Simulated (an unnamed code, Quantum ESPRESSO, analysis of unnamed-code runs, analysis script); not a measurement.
**Li2O (Fm-3m):Li_i (8-fold void), transition levels from a 81-atom cell (Quantum ESPRESSO)**

At which Fermi levels does Li_i (8-fold void) in Li2O (Fm-3m) change its charge? Model: a cell of 81 host atoms with 1 Li put in.

Method: Quantum ESPRESSO plane-wave DFT, PBEsol, GBRV 1.5 PBEsol potentials, in Quantum ESPRESSO 7.5.

## (1) Starting point

The cell holds 82 atoms: 55 Li and 27 O. Its edges and angles: a = 9.719 Å, b = 9.719 Å, c = 9.719 Å, α = 60.0°, β = 60.0°, γ = 60.0°. It derives from Li2O (space group Fm-3m). Nearest the centre at fractional (0.167, 0.833, 0.833): Li82 at 0.00 Å, Li16 at 1.98 Å, Li22 at 1.98 Å, Li26 at 1.98 Å, Li53 at 1.98 Å, Li25 at 1.98 Å, Li8 at 1.98 Å, Li20 at 1.98 Å.

Coordinates:

```xyz
82
Lattice="0.0000 6.8726 6.8726 6.8726 0.0000 6.8726 6.8726 6.8726 0.0000" Properties=species:S:1:pos:R:3 pbc="T T T"
Li    3.4363    3.4363    3.4363
Li    1.1454    1.1454    1.1454
O     0.0000    0.0000    0.0000
Li    5.7272    5.7272    3.4363
Li    3.4363    3.4363    1.1454
O     2.2909    2.2909    0.0000
Li    8.0180    8.0180    3.4363
Li    5.7272    5.7272    1.1454
O     4.5817    4.5817    0.0000
Li    5.7272    3.4363    5.7272
Li    3.4363    1.1454    3.4363
O     2.2909    0.0000    2.2909
Li    8.0180    5.7272    5.7272
Li    5.7272    3.4363    3.4363
O     4.5817    2.2909    2.2909
Li   10.3089    8.0180    5.7272
Li    8.0180    5.7272    3.4363
O     6.8726    4.5817    2.2909
Li    8.0180    3.4363    8.0180
Li    5.7272    1.1454    5.7272
O     4.5817    0.0000    4.5817
Li   10.3089    5.7272    8.0180
Li    8.0180    3.4363    5.7272
O     6.8726    2.2909    4.5817
Li   12.5997    8.0180    8.0180
Li   10.3089    5.7272    5.7272
O     9.1634    4.5817    4.5817
Li    3.4363    5.7272    5.7272
Li    1.1454    3.4363    3.4363
O     0.0000    2.2909    2.2909
Li    5.7272    8.0180    5.7272
Li    3.4363    5.7272    3.4363
O     2.2909    4.5817    2.2909
Li    8.0180   10.3089    5.7272
Li    5.7272    8.0180    3.4363
O     4.5817    6.8726    2.2909
Li    5.7272    5.7272    8.0180
Li    3.4363    3.4363    5.7272
O     2.2909    2.2909    4.5817
Li    8.0180    8.0180    8.0180
Li    5.7272    5.7272    5.7272
O     4.5817    4.5817    4.5817
Li   10.3089   10.3089    8.0180
Li    8.0180    8.0180    5.7272
O     6.8726    6.8726    4.5817
Li    8.0180    5.7272   10.3089
Li    5.7272    3.4363    8.0180
O     4.5817    2.2909    6.8726
Li   10.3089    8.0180   10.3089
Li    8.0180    5.7272    8.0180
O     6.8726    4.5817    6.8726
Li   12.5997   10.3089   10.3089
Li   10.3089    8.0180    8.0180
O     9.1634    6.8726    6.8726
Li    3.4363    8.0180    8.0180
Li    1.1454    5.7272    5.7272
O     0.0000    4.5817    4.5817
Li    5.7272   10.3089    8.0180
Li    3.4363    8.0180    5.7272
O     2.2909    6.8726    4.5817
Li    8.0180   12.5997    8.0180
Li    5.7272   10.3089    5.7272
O     4.5817    9.1634    4.5817
Li    5.7272    8.0180   10.3089
Li    3.4363    5.7272    8.0180
O     2.2909    4.5817    6.8726
Li    8.0180   10.3089   10.3089
Li    5.7272    8.0180    8.0180
O     4.5817    6.8726    6.8726
Li   10.3089   12.5997   10.3089
Li    8.0180   10.3089    8.0180
O     6.8726    9.1634    6.8726
Li    8.0180    8.0180   12.5997
Li    5.7272    5.7272   10.3089
O     4.5817    4.5817    9.1634
Li   10.3089   10.3089   12.5997
Li    8.0180    8.0180   10.3089
O     6.8726    6.8726    9.1634
Li   12.5997   12.5997   12.5997
Li   10.3089   10.3089   10.3089
O     9.1634    9.1634    9.1634
Li   11.4543    6.8726    6.8726
```

The host's dielectric constants go in as inputs: 2.94 for the electrons alone, 7.43 with the ions, from a response run on this crystal (DFPT, PBEsol, ph.x of Quantum ESPRESSO) at that run's own cell.

The cell's shortest repeat is 9.7 Å.

## (2) Quantum ESPRESSO: the charge states

Each charge needs its own total energy at its own relaxed structure. Quantum ESPRESSO starts from the structures that the unnamed code relaxed in the same cell. A uniform background keeps charged cells neutral.

Method: Quantum ESPRESSO plane-wave DFT, PBEsol, GBRV 1.5 PBEsol potentials. One state in full; the table below says how the others differ.

The input, pw.in:

```
&CONTROL
  calculation = 'relax'
  prefix = 'pwscf'
  outdir = './tmp'
  pseudo_dir = './pseudo'
  tprnfor = .true.
  disk_io = 'low'
  nstep = 70
  forc_conv_thr = 0.00078
  etot_conv_thr = 0.0001
/
&SYSTEM
  ibrav = 0
  nat = 82
  ntyp = 2
  ecutwfc = 40
  ecutrho = 324
  nbnd = 168
  occupations = 'smearing'
  smearing = 'fd'
  degauss = 0.00073499
  tot_charge = -1
  nosym = .true.
/
&ELECTRONS
  conv_thr = 8d-08
  electron_maxstep = 100
  mixing_beta = 0.5
/
&IONS
  ion_dynamics = 'bfgs'
/
ATOMIC_SPECIES
Li     6.9400 li_pbesol_v1.4.uspp.F.UPF
O     15.9990 o_pbesol_v1.2.uspp.F.UPF
CELL_PARAMETERS angstrom
   0.0000000000    6.8725859232    6.8725859232
   6.8725859232    0.0000000000    6.8725859232
   6.8725859232    6.8725859232    0.0000000000
ATOMIC_POSITIONS crystal
Li     0.2488825267    0.2487175989    0.2523002992
Li     0.0829176267    0.0859068994    0.0831080338
[... 5 atom lines left out ...]
Li     0.0797070073    0.1021756622    0.7400870490
[... 7 atom lines left out ...]
Li     0.2590852883    0.5651476928    0.9198321591
[... 3 atom lines left out ...]
Li     0.0734245695    0.7468524814    0.1017160805
O      0.0100613701    0.6712602650   -0.0085951538
Li     0.2530374780    0.9262713323    0.5647311020
[... 2 atom lines left out ...]
Li     0.2556980888    0.9229352778    0.9225353829
Li     0.0772588729    0.7443402406    0.7440741955
[... 9 atom lines left out ...]
O      0.3285394672   -0.0102699240    0.6750892663
[... 11 atom lines left out ...]
O      0.3229266636    0.6752775994   -0.0045028375
[... 4 atom lines left out ...]
Li     0.4350789207    0.7402389063    0.7465832472
[... 25 atom lines left out ...]
Li     0.8980378962    0.9202774092    0.9258349830
[... 2 atom lines left out ...]
Li     0.1668186223    0.8340706094    0.8333494855
K_POINTS crystal
1
0.25 0.25 0.25 1.0
```

The input, pp_potential.in:

```
&INPUTPP
  prefix = 'pwscf'
  outdir = './tmp'
  filplot = 'potential.dat'
  plot_num = 11
/
&PLOT
  nfile = 1
  filepp(1) = 'potential.dat'
  iflag = 3
  output_format = 6
  fileout = 'potential.cube'
/
```

The run is started by

```sh
$ OMP_NUM_THREADS=1 mpirun -n 4 pw.x -in pw.in > pw.out
$ OMP_NUM_THREADS=1 mpirun -n 4 pp.x -in pp_potential.in > pp_potential.out
```

The program printed:

```text
[shortened: banners, details of potentials and solvers, and blank lines are left out]
     one sub-group per band group will be used
     scalapack distributed-memory algorithm (size of sub-group:  2*  2 procs)
     bravais-lattice index     =            0
     lattice parameter (alat)  =      18.3668  a.u.
     unit-cell volume          =    4381.1400 (a.u.)^3
     number of atoms/cell      =           82
     number of atomic types    =            2
     number of electrons       =       328.00
     number of Kohn-Sham states=          168
     kinetic-energy cutoff     =      40.0000  Ry
     charge density cutoff     =     324.0000  Ry
     scf convergence threshold =      8.0E-08
     mixing beta               =       0.5000
     number of iterations used =            8  plain     mixing
     energy convergence thresh.=      1.0E-04
     force convergence thresh. =      7.8E-04
     Exchange-correlation= SLA  PW   PSX  PSC
                           (   1   4  10   8   0   0   0)
     nstep                     =           70
     crystal axes: (cart. coord. in units of alat)
               a(1) = (   0.000000   0.707107   0.707107 )
               a(2) = (   0.707107   0.000000   0.707107 )
               a(3) = (   0.707107   0.707107   0.000000 )
     PseudoPot. # 1 for Li read from file:
     li_pbesol_v1.4.uspp.F.UPF
     Pseudo is Ultrasoft, Zval =  3.0
     PseudoPot. # 2 for O  read from file:
     o_pbesol_v1.2.uspp.F.UPF
     Pseudo is Ultrasoft + core correction, Zval =  6.0
[...]
atomic species   valence    mass     pseudopotential
     Li                3.00     6.94000     Li( 1.00)
     O                 6.00    15.99900     O ( 1.00)
     No symmetry found
     site n.     atom                  positions (alat units)
         1        Li     tau(   1) = (   0.3542732   0.3543898   0.3518564  )
[...]
number of k points=     1  Fermi-Dirac smearing, width (Ry)=  0.0007
                       cart. coord. in units 2pi/alat
        k(    1) = (   0.1767767   0.1767767   0.1767767), wk =   2.0000000
     Dense  grid:   431263 G-vectors     FFT dimensions: ( 108, 108, 108)
     Smooth grid:   149509 G-vectors     FFT dimensions: (  75,  75,  75)
     starting charge     302.2055, renormalised to     328.0000
     Self-consistent Calculation
     iteration #  1     ecut=    40.00 Ry     beta= 0.50
     total energy              =   -1666.96208191 Ry
     estimated scf accuracy    <       2.78605420 Ry
     iteration #  2     ecut=    40.00 Ry     beta= 0.50
[...]
total energy              =   -1666.76148473 Ry
     estimated scf accuracy    <       0.00000025 Ry
     iteration # 14     ecut=    40.00 Ry     beta= 0.50
[...]
k = 0.1768 0.1768 0.1768 ( 18717 PWs)   bands (ev):
   -40.8846 -39.3910 -39.3631 -39.3603 -39.3576 -39.3475 -39.3440 -39.2908
[...]
the Fermi energy is     8.2977 ev
!    total energy              =   -1666.76148481 Ry
     estimated scf accuracy    <       0.00000004 Ry
[...]
convergence has been achieved in  14 iterations
     Forces acting on atoms (cartesian axes, Ry/au):
     atom    1 type  1   force =     0.00010155   -0.00002188   -0.00001804
[...]
Total force =     0.001919     Total SCF correction =     0.000207
[...]
bfgs converged in   1 scf cycles and   0 bfgs steps
[...]
End of BFGS Geometry Optimization
     Final energy             =   -1666.7614848093 Ry
[...]
ATOMIC_POSITIONS (crystal)
Li               0.2488825267        0.2487175989        0.2523002992
[...]
JOB DONE.
```

Run time: 65 s. Hardware: 4 MPI ranks of Intel Xeon Platinum 8488C (Sapphire Rapids), shared host; peak memory 1.6 GiB.

The runs, on 4 MPI ranks of Intel Xeon Platinum 8488C (Sapphire Rapids), shared host:

```csv
charge,moment held (μB),k-points,occupations,outcome,force calls,largest force component (eV/Å),time
−1,no spin,"one point at (¼, ¼, ¼)",0.01 eV wide,converged,1,0.020,65 s
+1,no spin,"one point at (¼, ¼, ¼)",fixed,converged,1,0.013,51 s
0,1,"one point at (¼, ¼, ¼)",fixed,converged,1,0.018,2.2 min
```

## (3) Corrections and levels

A charged cell interacts with its periodic copies and the background. The energy of a point charge, screened by the host's static dielectric constant, removes the leading part. The potential at far atoms (Gaussian weight of 0.7 Å), less the host's and less the model's, gives a shift, which enters times the charge.

The host is the defect-free supercell at the same k-points; band edges come from the unit cell, dense mesh. Chemical potentials: Li (bcc) and O (O2 molecule), in the same program.

Quantum ESPRESSO, by state, in eV:

```csv
charge,moment (μB),"energy over the host, electrons at the valence top",point-charge term,shift at far sites,its spread,correction
−1,0,-186.293,0.323,0.210,0.051,0.113
+1,0,-197.334,0.323,0.016,0.040,0.339
0,1,-191.820,0.000,0.114,0.036,0.000
```

Potentials at atomic sites for charge −1, some of the atoms:

```csv
atom,"distance from the model charge, at the starting site (Å)",potential less the host's (eV),point-charge model (eV)
Li26,2.124,-0.238,0.295
Li22,2.132,-0.189,0.291
O21,2.190,-0.021,0.268
Li40,3.808,0.076,-0.049
Li43,3.811,0.088,-0.049
Li4,3.815,0.089,-0.049
Li50,3.816,0.050,-0.049
Li70,3.817,0.048,-0.050
O39,4.003,0.001,-0.061
O18,4.007,0.000,-0.061
Li14,4.974,0.153,-0.090
Li7,4.991,0.115,-0.090
O60,5.100,0.068,-0.103
O63,5.121,-0.012,-0.102
Li41,5.944,0.094,-0.134
Li37,5.947,0.094,-0.134
O69,6.870,-0.011,-0.154
```

Levels between the charges obtained, the lowest state of each, in eV from the valence top:

```csv
level,corrected,uncorrected
(+1/0),5.175,5.514
(0/−1),5.641,5.528
```

Limit set by the element alone; other compounds of these elements are not counted. Chemical potentials from the elements' reference states: Li 0.00 eV, O -5.64 eV. Formation energies (Li-rich), with the Fermi level at the valence top and at the conduction bottom (gap 4.89 eV):

```csv
charge,at valence top (eV),at conduction bottom (eV),correction included (eV)
+1,-1.48,3.41,0.34
0,3.70,3.70,0.00
−1,9.34,4.45,0.11
```

```json
{"Fermi level (eV)": "0.00", "lowest formation energy (eV)": "-1.48"}
{"Fermi level (eV)": "0.44", "lowest formation energy (eV)": "-1.03"}
{"Fermi level (eV)": "0.89", "lowest formation energy (eV)": "-0.59"}
{"Fermi level (eV)": "1.33", "lowest formation energy (eV)": "-0.15"}
{"Fermi level (eV)": "1.78", "lowest formation energy (eV)": "0.30"}
{"Fermi level (eV)": "2.22", "lowest formation energy (eV)": "0.74"}
{"Fermi level (eV)": "2.67", "lowest formation energy (eV)": "1.19"}
{"Fermi level (eV)": "3.11", "lowest formation energy (eV)": "1.64"}
{"Fermi level (eV)": "3.56", "lowest formation energy (eV)": "2.08"}
{"Fermi level (eV)": "4.00", "lowest formation energy (eV)": "2.52"}
{"Fermi level (eV)": "4.45", "lowest formation energy (eV)": "2.97"}
{"Fermi level (eV)": "4.89", "lowest formation energy (eV)": "3.41"}
```

Limit set by the element alone; other compounds of these elements are not counted. Chemical potentials from the elements' reference states: O 0.00 eV, Li -2.82 eV. Formation energies (O-rich), with the Fermi level at the valence top and at the conduction bottom (gap 4.89 eV):

```csv
charge,at valence top (eV),at conduction bottom (eV),correction included (eV)
+1,1.34,6.23,0.34
0,6.52,6.52,0.00
−1,12.16,7.27,0.11
```

| Fermi level (eV) | lowest formation energy (eV) |
| --- | --- |
| 0.00 | 1.34 |
| 0.44 | 1.79 |
| 0.89 | 2.23 |
| 1.33 | 2.67 |
| 1.78 | 3.12 |
| 2.22 | 3.56 |
| 2.67 | 4.01 |
| 3.11 | 4.46 |
| 3.56 | 4.90 |
| 4.00 | 5.34 |
| 4.45 | 5.79 |
| 4.89 | 6.23 |

## (4) Outcome

```json
{
  "gap of the host": "4.89 eV",
  "formation energy at charge plus 1, Fermi level at the valence top, the exchanged atoms from their elements": "-1.48 eV"
}
```

What this shows: With Quantum ESPRESSO, Li_i (8-fold void) has no stable level inside the gap between charges −1 and +1 (the lowest state changes at (+1/0) 5.17 and (0/−1) 5.64 eV), in a gap of 4.89 eV. The largest correction, 0.339 eV at charge +1, is 0.323 eV from the point charge and 0.016 eV from the shift. Of the steps between neighbouring charges, (+1/0) (5.17 eV) and (0/−1) (5.64 eV) lie outside the gap. Where such a step puts a carrier into a host band, it costs more at these k-points than at the band edge (no band-filling term is applied), and its value means little; where the carrier stays bound, the too small gap or a large relaxation puts the step outside. At charge 0 the farther half of the atoms holds 51 % of the site moments, so the unpaired carrier is spread over the cell. At charge −1 and 0 the highest filled level, taken at these k-points, reaches the height of the host's conduction bottom or passes it, so a bound state there is at best a resonance with the band. Under Li-rich conditions the lowest formation energy of the charges run is negative for Fermi levels from 0.00 to 1.48 eV. Where the chemical potentials rest on the O2 molecule, as in the limit rich in that element, it is taken at 0 K, with no correction of the binding and no zero-point energy. Keep in mind: one k-point off the zone centre stands for the whole zone; the host was not tested for a distortion of lower energy; PBEsol makes the gap too small and tends to spread out bound carriers.

[Logs are printed without paths, hosts, clocks, repeated set-up lines and the standing remarks that a program may print on its own settings, such as how far it seeks lower states.]

[Hosts, paths, dates, database ids (printed as entryN), source tags and the programs' standing remarks are cut or masked in the printed files.]

[Where a table of states has a column of steps, it counts the stored structures, which are thinned; the runs took as many ionic steps or more.]

[For some hosts the program warned that the k-mesh of the response run may be too coarse for force constants and the static dielectric constant; such warnings are not shown here.]
